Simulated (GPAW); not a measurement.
Two runs on LiCl (Fm-3m).

The database entry behind the starting cell differs from later determinations by our own check (0.1 to 0.3 % short, probably kX units), so it need not match the best structure at ambient conditions.

```
Li Cl
1.0
     0.00000    2.56477    2.56477
     2.56477    0.00000    2.56477
     2.56477    2.56477    0.00000
Li Cl
1 1
Direct
  0.00000 0.00000 0.00000
  0.50000 0.50000 0.50000
```

The cell and positions come from the Crystallography Open Database and are kept as given unless a step says otherwise.

The first (GPAW, G0W0 on LDA, PAW, 6×6×6 mesh, 140 bands, screening to 150 eV, Godby-Needs plasmon pole) moved the gap on the mesh from 5.99 eV to 8.70 eV.

Q: What gap does the second give (GPAW, one-shot PBE0 on LDA, PAW, 6×6×6 mesh, static)?

8.42 eV, that is −0.28 eV from the first. A hybrid holds a fixed share of exchange, and no screening is computed.

Wall times in the study that this comes from, which may hold more runs than are used here (GPAW, LiCl, 2 atoms, cutoff 600 eV), all on 4 MPI ranks of Arm Neoverse V1, shared host:

| run | level | k-mesh | bands | screening cutoff | frequencies | wall time |
| --- | --- | --- | --- | --- | --- | --- |
| SCF | LDA | 8×8×8 | – | – | – | 5.2 s |
| states at fixed density | LDA | 6×6×6 | 312 | – | – | 12 s |
| G0W0 | LDA | 6×6×6 | 140 | 150 eV | plasmon pole | 84 s |
| hybrid levels | PBE0 on LDA | 6×6×6 | – | – | – | 3.7 s |

Each time is that of one step. Some steps read the files of earlier runs, which need not all be listed here.

[Paths, hosts, dates, memory and timing lines, banners, echoed tables and standing remarks are left out of the program output.]

[Logs are printed without paths, hosts, clocks, repeated set-up lines and the standing remarks that a program may print on its own settings, such as how far it seeks lower states.]

[Runs of the session that timed out or met a known fault of the program may be left out.]

[Hosts, paths, dates, database ids (printed as entryN), source tags and the programs' standing remarks are cut or masked in the printed files.]
